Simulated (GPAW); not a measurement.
## Second-order optical response of CuI (Marshite)

Wanted: χ(2) of CuI (Marshite) below and across the gap. The cell comes from an older database entry, whose edges can differ from later determinations, mostly by under a per cent.

Method: DFT, PBE, plane-wave PAW (GPAW data sets), scalar-relativistic, independent-particle second-harmonic generation, in GPAW 26.7.0.

The database entry behind the starting cell differs from later determinations by our own check (about 0.15 % long (mineral sample)), so it need not match the best structure at ambient conditions.

### Step 1. The starting structure

It takes space group F-43m (No. 216, cubic). Conventional cell: a = 6.063 Å, b = 6.063 Å, c = 6.063 Å, α = 90.00°, β = 90.00°, γ = 90.00°. Nearest to I lie 4 Cu at 2.63 Å. Nearest to Cu lie 4 I at 2.63 Å. Farther neighbours and most contacts between anions are not listed.

### Step 2. Ground state

The self-consistent density comes first; it also tells whether there is a gap, which decides the occupations and the need for a Drude term.

This step: DFT, PBE, plane-wave PAW (GPAW data sets), scalar-relativistic, ground state (GPAW 26.7.0).

Contents of gs.py:

```python
from ase import Atoms
from ase.dft.bandgap import bandgap
from gpaw import GPAW, PW, FermiDirac

atoms = Atoms(['I', 'Cu'],
              cell=[[0.000000000000, 3.031500000000, 3.031500000000],
                    [3.031500000000, 0.000000000000, 3.031500000000],
                    [3.031500000000, 3.031500000000, 0.000000000000]],
              scaled_positions=[[0.000000000000, 0.000000000000, 0.000000000000],
                                [0.750000000000, 0.750000000000, 0.750000000000]],
              pbc=[True, True, True])
atoms.calc = GPAW(mode=PW(500), xc='PBE', kpts={'size': (6, 6, 6), 'gamma': True},
                  occupations=FermiDirac(0.05), maxiter=150, txt='gs.txt')
print('energy (eV)', atoms.get_potential_energy())
print('Fermi level (eV)', atoms.calc.get_fermi_level())
print('valence electrons', atoms.calc.get_number_of_electrons())
print('gap (eV)', bandgap(atoms.calc, output=None)[0])
print('direct gap (eV)', bandgap(atoms.calc, direct=True, output=None)[0])
atoms.calc.write('gs.gpw')
```

Run with:

```
> OMP_NUM_THREADS=1 python gs.py
```

Numbers of over 12 decimals in the logs are rounded to 6 here.

Output:

```text
__  _  _
 | _ |_)|_||  |
 |__||  | ||/\| - 26.7.0

Versions:
  Python: 3.12.14
  ASE:    3.29.0
  Numpy:  2.5.5
  Scipy:  1.18.1
  Libxc:  7.0.0

Input parameters:
  mode=PW(ecut=500.0),
  kpts=MonkhorstPack(size=(6, 6, 6), gamma=True),
  maxiter=150,
  occupations=Occupations(name='fermi-dirac', width=0.05, fixmagmom=False),
  xc=XC(name='PBE')

Diagonalizing LCAO Hamiltonian
Converting LCAO to pw mode

[...]
|          1 |         0.824 |     2.000 |
|          2 |         0.824 |     2.000 |
[...]
|         11 |         9.359 |     0.000 |
|         12 |         9.359 |     0.000 |

Gap: 1.137 eV
Transition (v -> c):
  (s=0, k=0, n=8, [0.00, 0.00, 0.00]) -> (s=0, k=0, n=9, [0.00, 0.00, 0.00])
No difference between direct/indirect transitions

--- standard output ---
energy (eV) -5.441324
Fermi level (eV) 5.073370
valence electrons 18.0
gap (eV) 1.137254
direct gap (eV) 1.137254
[key lines of the parts left out:]
Converged in 9 steps
Free energy:      -5.441324
dipole moment: (-27.537024, -27.537024, -27.537024)  # |e|*Ang
```

Wall time 7.3 s (1 thread of Arm Neoverse V1, shared host); peak memory 0.14 GiB.

Read-outs, printed or worked out from the files:

```
energy                 : -5.441 eV
Fermi energy           : 5.073 eV
gap on the k-mesh      : 1.137 eV
direct gap on the mesh : 1.137 eV
electrons              : 18
```

There is a gap, 1.14 eV on this mesh (points off the mesh can give less).

### Step 3. Momentum matrix elements

Second-order sums need momentum matrix elements between all pairs of bands on a mesh that isn't folded by the point group.

This step: DFT, PBE, plane-wave PAW (GPAW data sets), scalar-relativistic, bands at fixed density, momentum matrix elements (GPAW 26.7.0).

Contents of nlo.py:

```python
from ase.dft.bandgap import bandgap
from gpaw import GPAW, FermiDirac
from gpaw.nlopt.matrixel import make_nlodata

calc = GPAW('gs.gpw').fixed_density(kpts={'size': (10, 10, 10), 'gamma': False}, nbands=27, convergence={'bands': 21},
                                    occupations=FermiDirac(0.001), symmetry={'point_group': False, 'time_reversal': True}, txt='nlo.txt')
print('gap (eV)', bandgap(calc, output=None)[0])
print('direct gap (eV)', bandgap(calc, direct=True, output=None)[0])
print('top band over the Fermi level (eV)', min(calc.get_eigenvalues(kpt=k)[20] for k in range(len(calc.get_ibz_k_points()))) - calc.get_fermi_level())
calc.write('nlo.gpw', mode='all')
make_nlodata('nlo.gpw', ni=0, nf=21).write('mml.npz')
```

Run with:

```
> OMP_NUM_THREADS=1 python nlo.py
```

Output:

```text
Diagonalizing LCAO Hamiltonian
Converting LCAO to pw mode
convergence criteria:
- Maximum integral of absolute [eigenst]ate change: 4e-08 eV^2 / valence electron
maximum number of iterations: 150

SCF iterations
|iter     |      energy | eigst |  dens |
|iter:   1||             | +2.23 |       |
|iter:   2||             | +0.56 |       |
|iter:   3||             | -1.12 |       |
[...]
|iter:   8||             | -6.38 |       |
|iter:   9||             | -7.29 |       |
|iter:  10||             | -8.06c|       |
SCF steps: 10
  __  _  _
 | _ |_)|_||  |
[...]
Versions:
  Python: 3.12.14
  ASE:    3.29.0
  Numpy:  2.5.5
  Scipy:  1.18.1
  Libxc:  7.0.0

Input parameters:
  mode=PW(ecut=500.0),
  convergence={'bands': 21},
  gpts=array([24, 24, 24]),
  kpts=MonkhorstPack(size=(10, 10, 10), gamma=False),
  maxiter=150,
  nbands=27,
  occupations=Occupations(name='fermi-dirac', width=0.001, fixmagmom=False),
  parallel={},
  symmetry=Symmetry(point_group=False),
  xc=XC(name='PBE')

--- standard output ---
gap (eV) 1.330149
direct gap (eV) 1.330149
top band over the Fermi level (eV) 14.474106
At least 0.02 GB of memory is required on master.
Calculating momentum matrix elements for spin channel 0.
14.577985s |----------------------------------------| Time: 7.160s
```

It took 5.5 min on 1 thread; peak memory 0.68 GiB.

Read-outs, printed or worked out from the files:

```
direct gap on the mesh : 1.330 eV
```

### Step 4. Second-harmonic generation

χ(2) couples two photons to one and vanishes in a crystal with a centre of inversion.

This step: DFT, PBE, plane-wave PAW (GPAW data sets), scalar-relativistic, independent-particle second-harmonic generation (GPAW 26.7.0).

Contents of shg.py:

```python
import numpy as np
from gpaw.mpi import world
from gpaw.nlopt.basic import NLOData
from gpaw.nlopt.shg import get_shg

nlodata = NLOData.load('mml.npz', comm=world)
w = np.linspace(0.05, 6, 121)
for pol in ['xyz']:
    x = get_shg(nlodata, freqs=w, eta=0.05, pol=pol, eshift=0, gauge='lg', out_name=f'shg_{pol}.npy')
    np.savetxt(f'shg_{pol}.txt', np.c_[w, x[1].real * 1e12, x[1].imag * 1e12], fmt='%.5g', header='eV, Re and Im chi(2) in pm/V')
```

Run with:

```
> OMP_NUM_THREADS=1 python shg.py
```

Output:

```text

--- standard output ---
Calculating SHG spectrum (in 1 cores).
Calculation in the lg gauge for element xyz.
At least 60.56 MB of memory is required.
57.695866s |----------------------------------------| Time: 28.789s
```

The job ended after 30 s (1 thread; peak memory 0.1 GiB).

Numbers from this step:

* largest chi(2) component at low energy: 35.00 pm/V
* largest chi(2) at a resonance: 754.3 pm/V

Table of |χ(2)(−2ω;ω,ω)|, xyz by pump photon energy:

| pump photon energy (eV) | \|χ(2)(−2ω;ω,ω)\|, xyz (pm/V) |
| --- | --- |
| 0.2 | 36.5 |
| 0.4 | 42.4 |
| 0.6 | 62.5 |
| 0.8 | 62.6 |
| 1.0 | 57.5 |
| 1.2 | 104 |
| 1.4 | 106 |
| 1.6 | 158 |
| 1.8 | 115 |
| 2.0 | 169 |
| 2.2 | 197 |
| 2.4 | 182 |
| 2.6 | 104 |
| 2.8 | 49.9 |
| 3.0 | 488 |
| 3.2 | 137 |
| 3.4 | 329 |
| 3.6 | 176 |
| 3.8 | 116 |
| 4.0 | 168 |
| 4.2 | 158 |
| 4.4 | 72.8 |
| 4.6 | 24.5 |
| 4.8 | 18.6 |
| 5.0 | 22.4 |
| 5.2 | 4.48 |
| 5.4 | 20.5 |
| 5.6 | 19.6 |
| 5.8 | 57.5 |
| 6.0 | 42.0 |

### Step 5. Shift current

Without inversion, absorption moves charge within the cell, which gives a direct current under uniform light.

This step: DFT, PBE, plane-wave PAW (GPAW data sets), scalar-relativistic, independent-particle shift current (GPAW 26.7.0).

Contents of shift.py:

```python
import numpy as np
from gpaw.mpi import world
from gpaw.nlopt.basic import NLOData
from gpaw.nlopt.shift import get_shift

nlodata = NLOData.load('mml.npz', comm=world)
w = np.linspace(0.0, 8, 121)
for pol in ['xyz']:
    x = get_shift(nlodata, freqs=w, eta=0.2, pol=pol, eshift=0, Etol=0.01, out_name=f'shift_{pol}.npy')
    np.savetxt(f'shift_{pol}.txt', np.c_[w, x[1].real * 1e6], fmt='%.5g', header='eV, sigma in uA/V^2')
```

Run with:

```
> OMP_NUM_THREADS=1 python shift.py
```

Output:

```text

--- standard output ---
Calculating shift current (in 1 cores).
Calculation for element xyz.
At least 60.56 MB of memory is required.
2.192974s |----------------------------------------| Time: 0.988s
```

The job ended after 1.8 s (1 thread; peak memory 0.1 GiB).

Numbers from this step:

```
largest shift conductivity in size : 22.94 uA/V²
```

Table of shift-current conductivity, xyz by photon energy:

| photon energy (eV) | shift-current conductivity, xyz (uA/V²) |
| --- | --- |
| 0.00 | 0 |
| 0.25 | -0.0586 |
| 0.50 | -0.125 |
| 0.75 | -0.213 |
| 1.00 | -0.362 |
| 1.25 | -0.714 |
| 1.50 | -1.06 |
| 1.75 | -1.81 |
| 2.00 | -2.15 |
| 2.25 | -2.63 |
| 2.50 | -4.29 |
| 2.75 | -4.99 |
| 3.00 | -6.59 |
| 3.25 | -7.07 |
| 3.50 | -6.42 |
| 3.75 | -6.02 |
| 4.00 | -7.11 |
| 4.25 | -12.5 |
| 4.50 | -12.5 |
| 4.75 | -8.51 |
| 5.00 | -5.09 |
| 5.25 | -5.99 |
| 5.50 | -5.07 |
| 5.75 | -9.51 |
| 6.00 | -12.9 |
| 6.25 | -14.7 |
| 6.50 | -17.8 |
| 6.75 | -20.9 |
| 7.00 | -22.8 |
| 7.25 | -20.0 |
| 7.50 | -15.0 |
| 7.75 | -11.4 |
| 8.00 | -8.94 |

### Step 6. Results

```yaml
largest_chi_2_component_at_low_energy_second_harmonic_generation_xyz: 35.0 pm/V
largest_shift_conductivity_in_size_shift_current: 22.9 uA/V²
```

In words: The largest component at low energy is 35.0 pm/V; the highest resonance of the components run reaches 754 pm/V on the program's fine grid, a height that hangs on mesh and broadening. Heights and fine structure depend on the k-mesh and the broadening typed. These are independent-particle sums without local fields or excitons, and a gap that is too small makes χ(2) too large. Spin-orbit coupling is left out although heavy atoms are present.

[Machine, clock and banner lines and Python warnings are left out of the logs.]

[Logs are printed without paths, hosts, clocks, repeated set-up lines and the standing remarks that a program may print on its own settings, such as how far it seeks lower states.]

[Hosts, paths, dates, database ids (printed as entryN), source tags and the programs' standing remarks are cut or masked in the printed files.]
